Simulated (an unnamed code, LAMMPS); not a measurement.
# Site preference of a vacancy of Ge in amorphous 29Ga2O3-71GeO2 (mol %) (86 atoms)

At which site of amorphous 29Ga2O3-71GeO2 (mol %) (86 atoms) does a vacancy of Ge cost least, and what about the site decides it?

Calculated with the unnamed code; Kohn-Sham DFT, revPBE, PAW (set soft_2), plane waves.

**1. The starting structure**

The cell holds 86 atoms: 14 Ga, 17 Ge and 55 O. Cell: a = 11.142 Å, b = 11.142 Å, c = 11.142 Å, α = 90.0°, β = 90.0°, γ = 90.0°. 86 atoms (14 Fe, 17 Ge, 55 O) placed at random at 3.54 g/cm³, melted at 5000 K for 10 ps at fixed volume with the Morse and Coulomb pair potential with partial charges (Pedone, Malavasi, Menziani, Cormack and Segre, J. Phys. Chem. B 110, 11780 (2006)). Quenched from 5000 K to 300 K at 100 K/ps and fixed volume, held 5 ps, then minimised at fixed cell. Then Fe was replaced by Ga and the cell scaled by 1.006 (the potential has no terms for the new elements, so the cell is a start for a DFT relaxation).

Limits known from the start: The quench rate of 100 K/ps far exceeds what a furnace or splat quench reaches, so expect more defects and frozen-in strain than in a real sample. The network of bonds at the start is that of the classical potential that made the cell, and needn't be the one that DFT or experiment would give. Sampling is at Γ alone, for a cell whose shortest periodic width is 11 Å.

**2. Single point at the start**

The forces at the start show how far the geometry lies from a minimum of this functional.

The input, input.yaml:

```yaml
crystal:
  lattice:
    - [11.14215, 0.0, 0.0]
    - [0.0, 11.14215, 0.0]
    - [0.0, 0.0, 11.14215]
  atoms:
    - { symbol: Ga, position: [0.95068, 0.80986, 0.51091] }
    - { symbol: Ga, position: [0.82063, 0.39331, 0.89444] }
    - { symbol: Ga, position: [0.31977, 0.84708, 0.80286] }
    - { symbol: Ga, position: [0.85683, 0.88776, 0.74765] }
    - { symbol: Ga, position: [0.19419, 0.63786, 0.92544] }
    - { symbol: Ga, position: [0.06994, 0.98106, 0.27492] }
    - { symbol: Ga, position: [0.95626, 0.56574, 0.73489] }
    - { symbol: Ga, position: [0.58333, 0.90847, 0.70092] }
    - { symbol: Ga, position: [0.30429, 0.89601, 0.52139] }
    - { symbol: Ga, position: [0.76827, 0.34994, 0.60522] }
    - { symbol: Ga, position: [0.45146, 0.08579, 0.34304] }
    - { symbol: Ga, position: [0.84893, 0.03519, 0.99941] }
    - { symbol: Ga, position: [0.88808, 0.17022, 0.27342] }
    - { symbol: Ga, position: [0.6687, 0.98344, 0.21255] }
    - { symbol: Ge, position: [0.74114, 0.41627, 0.2016] }
    - { symbol: Ge, position: [0.70332, 0.69133, 0.35118] }
    - { symbol: Ge, position: [0.53931, 0.56124, 0.57088] }
    - { symbol: Ge, position: [0.04379, 0.83916, 0.01864] }
    - { symbol: Ge, position: [0.74653, 0.05239, 0.48717] }
    - { symbol: Ge, position: [0.53275, 0.22467, 0.09168] }
    - { symbol: Ge, position: [0.17828, 0.25376, 0.32401] }
    - { symbol: Ge, position: [0.04449, 0.24964, 0.85374] }
    - { symbol: Ge, position: [0.10793, 0.03188, 0.64633] }
    - { symbol: Ge, position: [0.55368, 0.82547, 0.00825] }
    - { symbol: Ge, position: [0.34002, 0.84928, 0.23303] }
    - { symbol: Ge, position: [0.03864, 0.47266, 0.48728] }
    - { symbol: Ge, position: [0.67438, 0.65562, 0.82477] }
    - { symbol: Ge, position: [0.09771, 0.69981, 0.28267] }
    - { symbol: Ge, position: [0.252, 0.62542, 0.62407] }
    - { symbol: Ge, position: [0.66531, 0.15586, 0.81715] }
    - { symbol: Ge, position: [0.25576, 0.36073, 0.04943] }
    - { symbol: O, position: [0.39111, 0.9197, 0.36686] }
    - { symbol: O, position: [0.21183, 0.9477, 0.72467] }
    - { symbol: O, position: [0.22651, 0.95039, 0.20526] }
    - { symbol: O, position: [0.17963, 0.02094, 0.50749] }
    - { symbol: O, position: [0.70788, 0.80198, 0.78406] }
    - { symbol: O, position: [0.05001, 0.83137, 0.35949] }
    - { symbol: O, position: [0.3821, 0.56031, 0.57213] }
    - { symbol: O, position: [0.56924, 0.08048, 0.7253] }
    - { symbol: O, position: [0.12247, 0.53684, 0.61037] }
    - { symbol: O, position: [0.0407, 0.61697, 0.87232] }
    - { symbol: O, position: [0.47332, 0.8683, 0.88016] }
    - { symbol: O, position: [0.18727, 0.81378, 0.95664] }
    - { symbol: O, position: [0.11081, 0.34593, 0.43268] }
    - { symbol: O, position: [0.42952, 0.86619, 0.63597] }
    - { symbol: O, position: [0.60817, 0.68597, 0.96235] }
    - { symbol: O, position: [0.83691, 0.3283, 0.28847] }
    - { symbol: O, position: [0.77597, 0.04572, 0.83189] }
    - { symbol: O, position: [0.05764, 0.58105, 0.3747] }
    - { symbol: O, position: [0.906, 0.45472, 0.56699] }
    - { symbol: O, position: [0.57506, 0.61962, 0.71236] }
    - { symbol: O, position: [0.77916, 0.18959, 0.54786] }
    - { symbol: O, position: [0.79414, 0.41748, 0.05478] }
    - { symbol: O, position: [0.31815, 0.1902, 0.35036] }
    - { symbol: O, position: [0.27684, 0.67487, 0.77087] }
    - { symbol: O, position: [0.62542, 0.43279, 0.56512] }
    - { symbol: O, position: [0.78671, 0.55017, 0.81507] }
    - { symbol: O, position: [0.61212, 0.32564, 0.1807] }
    - { symbol: O, position: [0.67152, 0.92075, 0.04187] }
    - { symbol: O, position: [0.39544, 0.28911, 0.0574] }
    - { symbol: O, position: [0.83392, 0.72449, 0.4247] }
    - { symbol: O, position: [0.19376, 0.33459, 0.19106] }
    - { symbol: O, position: [0.93725, 0.18703, 0.94764] }
    - { symbol: O, position: [0.4487, 0.83066, 0.12549] }
    - { symbol: O, position: [0.72001, 0.55838, 0.26463] }
    - { symbol: O, position: [0.25803, 0.51056, 0.01054] }
    - { symbol: O, position: [0.78799, 0.09882, 0.15617] }
    - { symbol: O, position: [0.92923, 0.72339, 0.66231] }
    - { symbol: O, position: [0.60943, 0.19016, 0.95928] }
    - { symbol: O, position: [0.59453, 0.65446, 0.45891] }
    - { symbol: O, position: [0.21706, 0.75253, 0.54521] }
    - { symbol: O, position: [0.61996, 0.06202, 0.39404] }
    - { symbol: O, position: [0.72785, 0.93831, 0.58867] }
    - { symbol: O, position: [0.96954, 0.37865, 0.8056] }
    - { symbol: O, position: [0.51765, 0.09428, 0.17977] }
    - { symbol: O, position: [0.07595, 0.15682, 0.73251] }
    - { symbol: O, position: [0.86036, 0.02979, 0.3811] }
    - { symbol: O, position: [0.2525, 0.72476, 0.2686] }
    - { symbol: O, position: [0.1656, 0.29291, 0.93971] }
    - { symbol: O, position: [0.94475, 0.88111, 0.90523] }
    - { symbol: O, position: [0.97659, 0.95161, 0.62469] }
    - { symbol: O, position: [0.9906, 0.95757, 0.11282] }
    - { symbol: O, position: [0.0613, 0.1516, 0.28948] }
    - { symbol: O, position: [0.04982, 0.72777, 0.13418] }
    - { symbol: O, position: [0.67083, 0.82429, 0.27618] }
    - { symbol: O, position: [0.731, 0.29302, 0.77811] }
kpoints:
  mp_grid: { grid: [1, 1, 1] }
hamiltonian:
  xc: revpbe
scf:
  occupations: { method: gaussian, width: 0.05 }
output:
  forces: true
```

Run with:

```
$ dft run input.yaml --threads 4 --pin off --max-ram 8192MiB --backend cpu --events-out ev --progress --plain --runs-dir out
```

Numbers of over 12 decimals in the logs are rounded to 6 here.

Output:

```text
Engine: dft, aarch64-unknown-linux-gnu
Pseudopotentials: kind: paw
Pseudopotential: Ga, paw, valence charge 13, recommended cutoff 420 eV (normal), Ga.paw
Pseudopotential: Ge, paw, valence charge 14, recommended cutoff 420 eV (normal), Ge.paw
Pseudopotential: O, paw, valence charge 6, recommended cutoff 420 eV (normal), O.paw
[... 5 lines on functional and potentials left out ...]
Crystal: 86 atoms, lattice volume = 1383.270 Å³
Basis set: ecut = 420 eV, 27081 PW (Γ), exchange–correlation on 150×150×150 points (8 copies of the dense FFT grid, shifted against one another)
Bands: 461, of which v1, the nominal top of the filled ones, is band 375 counted from 1 (374 counted from 0)
Symmetry: 1 space group operations
Space group: P1 (ITA 1), of the structure as read, at distance tolerance 1.1e-4 Å
k-points: 1
[... 10 lines on functional and potentials left out ...]
Initial density: superposition of atomic densities (neutral atoms: chi_scale 0, normalization atom), corrected by the library's trained network
Initial wavefunctions: pseudopotential atomic-orbital guess
Functional: x = revpbe(κ = 1.245, μ = 0.219515), c = pbe(β = 0.066725)
SCF iter   1: F=—  HF=-157372.654040 eV  |F-HF|=—  |Δ(HF+E_count)|=         —  Δρ=4.39e-3  dr2=2.78e-1  ethr=1.77e-3  ⟨swp⟩=5.0  Hψ=1800  notcnv=0  defer=51
preconditioner: auto → Resta (q_TF=auto, 2.464 Å⁻¹)  ε∞=3.1  [insulator: Δε(μ)=1.015 eV  Ē_g=19.076 eV  σ=0.050 eV  W_gap=1.00  n_scr=364 (ndim 8)  ℏωp=27.3 eV  f_vac=0.268  D(μ)=0.00/eV (n_scr^D=0)  ε∞_Penn≈3.1  vacuum switching on, ρ_ref=2.6e-2 e/Å³]
SCF iter   2: F=—  HF=-157372.601375 eV  |F-HF|=—  |Δ(HF+E_count)|=   5.27e-2  Δρ=2.28e-3  dr2=3.79e-2  ethr=3.70e-5  ⟨swp⟩=2.0  Hψ=910  notcnv=0  defer=82
SCF iter   3: F=—  HF=-157372.600900 eV  |F-HF|=—  |Δ(HF+E_count)|=   4.75e-4  Δρ=9.37e-4  dr2=1.04e-2  ethr=5.05e-6  ⟨swp⟩=2.0  Hψ=625  notcnv=0  defer=55
automatic band count: iteration 3 solves 434 bands in place of 461: the levels show a gap, and the empty bands left out lie too high to hold charge; the band table lists the bands solved (type scf.n_extra_bands for more)
SCF iter   4: F=—  HF=-157372.602114 eV  |F-HF|=—  |Δ(HF+E_count)|=   1.21e-3  Δρ=3.60e-4  dr2=1.57e-3  ethr=1.38e-6  ⟨swp⟩=2.0  Hψ=624  notcnv=0  defer=55
SCF iter   5: F=—  HF=-157372.602177 eV  |F-HF|=—  |Δ(HF+E_count)|=   6.26e-5  Δρ=1.24e-4  dr2=1.79e-4  ethr=2.10e-7  ⟨swp⟩=2.0  Hψ=663  notcnv=0  defer=55
SCF iter   6: F=—  HF=-157372.602320 eV  |F-HF|=—  |Δ(HF+E_count)|=   1.44e-4  Δρ=5.81e-5  dr2=3.73e-5  ethr=2.38e-8  ⟨swp⟩=2.0  Hψ=678  notcnv=0  defer=55
SCF iter   7: F=—  HF=-157372.600550 eV  |F-HF|=—  |Δ(HF+E_count)|=   1.77e-3  Δρ=1.82e-5  dr2=3.81e-6  ethr=4.97e-9  ⟨swp⟩=2.0  Hψ=757  notcnv=0  defer=55
SCF iter   8: F=—  HF=-157372.600554 eV  |F-HF|=—  |Δ(HF+E_count)|=   3.47e-6  Δρ=7.59e-6  dr2=7.08e-7  ethr=5.08e-10  ⟨swp⟩=2.0  Hψ=696  notcnv=0  defer=55
SCF iter   9: F=-157372.600554 eV  HF=-157372.600554 eV  |F-HF|=3.39e-8  |Δ(HF+E_count)|=   1.71e-7  Δρ=2.39e-6  dr2=6.03e-8  ethr=1.33e-11  ⟨swp⟩=2.0  Hψ=1553  notcnv=0
SCF 1 converged in 9 iterations: F = -157372.600554 eV  dr2 = 6.03e-8
  greatest PAW one-centre occupation: 0.999 electrons in one spin orbital (limit 2), on the Ge atom at site 17 (counted from 0), in its partial waves of l = 2
SCF converged after 9 iterations
Free energy (F): -157372.600554 eV
Harris-Foulkes:  -157372.600554 eV  (|F-HF|=3.39e-8)
Internal energy: -157372.600554 eV  (E = F + TS)
E sigma→0 (E₀):  -157372.600554 eV
Fermi energy:    4.067082 eV
--- Per-component energies (eV) ---
  E_band       = -6546.560952
  E_kinetic    = 13112.942195
  E_local      = -125311.662302  (includes V_loc(G=0)·N_el)
  E_nonlocal   = 15911.247197
  E_hartree    = 55074.270828
  E_xc         = -6237.421987
  E_vxc        = -6982.411998  (∫ρ·V_xc dr)
  E_paw        = -71318.464277  (= ΣΔE_a)
  E_vpaw       = -13425.335450  (= ΣTr[D̂ρ^β])
  E_aug_tail   = 0.138451  (compensation charges beyond the density's cutoff)
  E_ewald      = -38599.329133
  E_core_change = -4.321526  (= ΣΔE_core)
  E_smearing   = -0.000000  (= −TS)
  E_closure    = -0.000000  (closes the sum)
  Σ components = -157372.600554   (vs F -157372.600554, Δ=0.00e0)
--- Forces (eV/Å), atoms counted from 1 ---
  atom   1  Ga    -0.78819335    -1.01249648     0.06792599
  atom   2  Ga    -0.07978831    -0.31433995     1.03759120
  atom   3  Ga    -0.01580683     0.39733696    -0.82493853
  atom   4  Ga     0.41958548    -0.41913526    -0.01179059
  atom   5  Ga    -1.01000675    -0.79960855    -0.54444261
  atom   6  Ga     1.43608047    -1.10670360    -1.37370843
  atom   7  Ga     0.84989836     1.32316771     0.81894244
  atom   8  Ga    -0.28498440     0.98292343    -0.29484301
  atom   9  Ga    -0.25839094    -0.14380744     0.90345884
  atom  10  Ga    -1.41736426    -1.01056416    -0.71803975
  atom  11  Ga    -0.11571100     0.21966958    -0.40749576
  atom  12  Ga     0.99602331     0.57528676    -0.60680908
  atom  13  Ga    -1.23912859     0.49076090     0.49040208
  atom  14  Ga     0.31511325    -0.75870063    -0.09638580
[...]
atom  85  O     -0.68128688     0.97931880    -0.85623639
  atom  86  O      0.84827995     2.26767429    -0.70221488
  max |Σ_I F_I| component: 1.87e-4 eV/Å
```

Run time: 15 s. Hardware: 4 threads of Arm Neoverse V2, shared host; peak memory 2 GiB.

The r.m.s. force at the start is 0.99 eV/Å.

**3. Relaxation**

With the cell held, the atoms are moved downhill towards a nearby minimum.

The input, input.yaml:

```yaml
crystal:
  lattice:
    - [11.14215, 0.0, 0.0]
    - [0.0, 11.14215, 0.0]
    - [0.0, 0.0, 11.14215]
  atoms:
    [... the 86 atom lines of step 2 ...]
kpoints:
  mp_grid: { grid: [1, 1, 1] }
hamiltonian:
  xc: revpbe
scf:
  occupations: { method: gaussian, width: 0.05 }
output:
  forces: true
relax:
  f_tol: 0.05
  max_steps: 120
```

Output:

```text
[...]
Crystal: 86 atoms, lattice volume = 1383.270 Å³
Basis set: ecut = 420 eV, 27081 PW (Γ), exchange–correlation on 150×150×150 points (8 copies of the dense FFT grid, shifted against one another)
Bands: 461, of which v1, the nominal top of the filled ones, is band 375 counted from 1 (374 counted from 0)
Symmetry: 1 space group operations
[...]
k-points: 1
[...]
SCF iter   1: F=—  HF=-157372.654039 eV  |F-HF|=—  |Δ(HF+E_count)|=         —  Δρ=4.39e-3  dr2=2.78e-1  ethr=1.77e-3  ⟨swp⟩=5.0  Hψ=1800  notcnv=0  defer=51
[...]
SCF iter   7: F=-157372.600552 eV  HF=-157372.600550 eV  |F-HF|=2.28e-6  |Δ(HF+E_count)|=   1.02e-5  Δρ=1.81e-5  dr2=3.82e-6  ethr=5.01e-9  ⟨swp⟩=3.0  Hψ=1161  notcnv=0
SCF 1 converged in 7 iterations: F = -157372.600552 eV  dr2 = 3.82e-6
[...]
relax step   1: F+E_penalty+E_count = -157372.60055232 eV  Δ(F+E_penalty+E_count) = +0.000e0 eV  max|allowed force component| = 2.771e0 eV/Å  Δτ_max = 0.0000 Å  (7 SCF iters, dr2 threshold 6.25e-5 eV, accepted)
[...]
relax step   2: F+E_penalty+E_count = -157377.05267382 eV  Δ(F+E_penalty+E_count) = -4.452e0 eV  max|allowed force component| = 1.269e0 eV/Å  Δτ_max = 0.1406 Å  (8 SCF iters, dr2 threshold 1.00e-4 eV, accepted)
[...]
relax step   3: F+E_penalty+E_count = -157379.17478603 eV  Δ(F+E_penalty+E_count) = -2.122e0 eV  max|allowed force component| = 6.143e-1 eV/Å  Δτ_max = 0.1941 Å  (8 SCF iters, dr2 threshold 1.00e-4 eV, accepted)
relax step   4: F+E_penalty+E_count = -157379.73402537 eV  Δ(F+E_penalty+E_count) = -5.592e-1 eV  max|allowed force component| = 5.620e-1 eV/Å  Δτ_max = 0.2000 Å  (7 SCF iters, dr2 threshold 7.91e-5 eV, accepted)
relax step   5: F+E_penalty+E_count = -157380.17153183 eV  Δ(F+E_penalty+E_count) = -4.375e-1 eV  max|allowed force component| = 3.645e-1 eV/Å  Δτ_max = 0.2000 Å  (8 SCF iters, dr2 threshold 7.40e-5 eV, accepted)
relax step   6: F+E_penalty+E_count = -157380.37642099 eV  Δ(F+E_penalty+E_count) = -2.049e-1 eV  max|allowed force component| = 1.854e-1 eV/Å  Δτ_max = 0.2000 Å  (8 SCF iters, dr2 threshold 5.59e-5 eV, accepted)
relax step   7: F+E_penalty+E_count = -157380.46475580 eV  Δ(F+E_penalty+E_count) = -8.833e-2 eV  max|allowed force component| = 1.831e-1 eV/Å  Δτ_max = 0.2000 Å  (8 SCF iters, dr2 threshold 8.88e-6 eV, accepted)
relax step   8: F+E_penalty+E_count = -157380.53657232 eV  Δ(F+E_penalty+E_count) = -7.182e-2 eV  max|allowed force component| = 5.249e-1 eV/Å  Δτ_max = 0.1952 Å  (8 SCF iters, dr2 threshold 8.67e-6 eV, accepted)
relax step   9: F+E_penalty+E_count = -157380.64202837 eV  Δ(F+E_penalty+E_count) = -1.055e-1 eV  max|allowed force component| = 4.030e-1 eV/Å  Δτ_max = 0.1938 Å  (6 SCF iters, dr2 threshold 1.00e-4 eV, accepted)
relax step  10: F+E_penalty+E_count = -157380.76979863 eV  Δ(F+E_penalty+E_count) = -1.278e-1 eV  max|allowed force component| = 5.183e-1 eV/Å  Δτ_max = 0.1949 Å  (6 SCF iters, dr2 threshold 9.58e-5 eV, accepted)
relax step  11: F+E_penalty+E_count = -157380.89455413 eV  Δ(F+E_penalty+E_count) = -1.248e-1 eV  max|allowed force component| = 2.291e-1 eV/Å  Δτ_max = 0.1906 Å  (6 SCF iters, dr2 threshold 1.00e-4 eV, accepted)
relax step  12: F+E_penalty+E_count = -157381.04846940 eV  Δ(F+E_penalty+E_count) = -1.539e-1 eV  max|allowed force component| = 2.664e-1 eV/Å  Δτ_max = 0.2000 Å  (8 SCF iters, dr2 threshold 1.02e-5 eV, accepted)
relax step  13: F+E_penalty+E_count = -157381.17649010 eV  Δ(F+E_penalty+E_count) = -1.280e-1 eV  max|allowed force component| = 2.631e-1 eV/Å  Δτ_max = 0.2000 Å  (7 SCF iters, dr2 threshold 1.39e-5 eV, accepted)
relax step  14: F+E_penalty+E_count = -157381.30037132 eV  Δ(F+E_penalty+E_count) = -1.239e-1 eV  max|allowed force component| = 1.512e-1 eV/Å  Δτ_max = 0.1949 Å  (6 SCF iters, dr2 threshold 6.75e-5 eV, accepted)
relax step  15: F+E_penalty+E_count = -157381.36319640 eV  Δ(F+E_penalty+E_count) = -6.283e-2 eV  max|allowed force component| = 2.290e-1 eV/Å  Δτ_max = 0.2000 Å  (8 SCF iters, dr2 threshold 7.55e-6 eV, accepted)
relax step  16: F+E_penalty+E_count = -157381.36312374 eV  Δ(F+E_penalty+E_count) = +7.266e-5 eV  max|allowed force component| = 3.610e-1 eV/Å  Δτ_max = 0.0707 Å  (6 SCF iters, dr2 threshold 1.73e-5 eV, rejected (line search))
relax step  17: F+E_penalty+E_count = -157381.36319927 eV  Δ(F+E_penalty+E_count) = -2.869e-6 eV  max|allowed force component| = 2.287e-1 eV/Å  Δτ_max = 0.0000 Å  (9 SCF iters, accepted)
relax step  18: F+E_penalty+E_count = -157381.36314699 eV  Δ(F+E_penalty+E_count) = +5.228e-5 eV  max|allowed force component| = 3.600e-1 eV/Å  Δτ_max = 0.0707 Å  (6 SCF iters, dr2 threshold 5.21e-5 eV, rejected (line search))
relax step  19: F+E_penalty+E_count = -157381.39633932 eV  Δ(F+E_penalty+E_count) = -3.314e-2 eV  max|allowed force component| = 6.383e-2 eV/Å  Δτ_max = 0.0343 Å  (9 SCF iters, accepted)
relax step  20: F+E_penalty+E_count = -157381.40937909 eV  Δ(F+E_penalty+E_count) = -1.304e-2 eV  max|allowed force component| = 1.471e-1 eV/Å  Δτ_max = 0.1000 Å  (10 SCF iters, accepted)
[...]
relax step  21: F+E_penalty+E_count = -157381.41517197 eV  Δ(F+E_penalty+E_count) = -5.793e-3 eV  max|allowed force component| = 4.412e-2 eV/Å  Δτ_max = 0.0298 Å  (9 SCF iters, accepted)
SCF converged after 9 iterations
Free energy (F): -157381.415172 eV
[...]
Internal energy: -157381.415172 eV  (E = F + TS)
E sigma→0 (E₀):  -157381.415172 eV
Fermi energy:    3.876072 eV
[...]
--- Forces (eV/Å), atoms counted from 1 ---
  atom   1  Ga     0.01148707     0.00916054     0.03060649
  atom   2  Ga     0.01182640    -0.00217459    -0.00600391
  atom   3  Ga    -0.02397965     0.01936282    -0.00348994
  atom   4  Ga     0.04005722    -0.00870089    -0.00960435
  atom   5  Ga     0.00980097     0.02422204     0.02462799
  atom   6  Ga     0.01550822     0.00466911    -0.03798002
  atom   7  Ga    -0.02333340    -0.00760873    -0.03488135
  atom   8  Ga    -0.04263418     0.03836095     0.02754388
  atom   9  Ga    -0.01577035     0.02453359    -0.00423453
  atom  10  Ga     0.00762328    -0.02653575    -0.01387799
  atom  11  Ga    -0.03726912     0.00495955    -0.00811512
  atom  12  Ga     0.04054717    -0.01671790     0.00424603
  atom  13  Ga     0.01688047     0.00606414    -0.00766991
  atom  14  Ga    -0.01407994    -0.00965031    -0.01092270
[...]
atom  85  O      0.00502590    -0.03918912     0.00764606
  atom  86  O     -0.00999947    -0.00165237    -0.01079892
  max |Σ_I F_I| component: 2.32e-5 eV/Å
--- Relaxed structure (21 steps of the walk, 19 accepted, 0 SCFs on fresh bases) ---
  F+E_penalty+E_count = -157381.41517197 eV   max|allowed force component| = 4.412e-2 eV/Å
  atoms:
    - { symbol: Ga, position: [0.944996, 0.817409, 0.511533] }
    - { symbol: Ga, position: [0.813877, 0.407518, 0.896766] }
    - { symbol: Ga, position: [0.321363, 0.841741, 0.795579] }
    - { symbol: Ga, position: [0.877580, 0.867033, 0.755358] }
[...]
- { symbol: O, position: [0.727203, 0.305520, 0.782570] }
```

It took 4.2 min on 4 threads; peak memory 2 GiB; 16 min of CPU time.

The relaxation converged after 21 steps, 8.81 eV below its start, with a largest force component of 0.044 eV/Å.

(Continued in part 2 of 3.)

[Logs are printed without paths, hosts, clocks, repeated set-up lines and the standing remarks that a program may print on its own settings, such as how far it seeks lower states.]

[Hosts, paths, dates, database ids (printed as entryN), source tags and the programs' standing remarks are cut or masked in the printed files.]
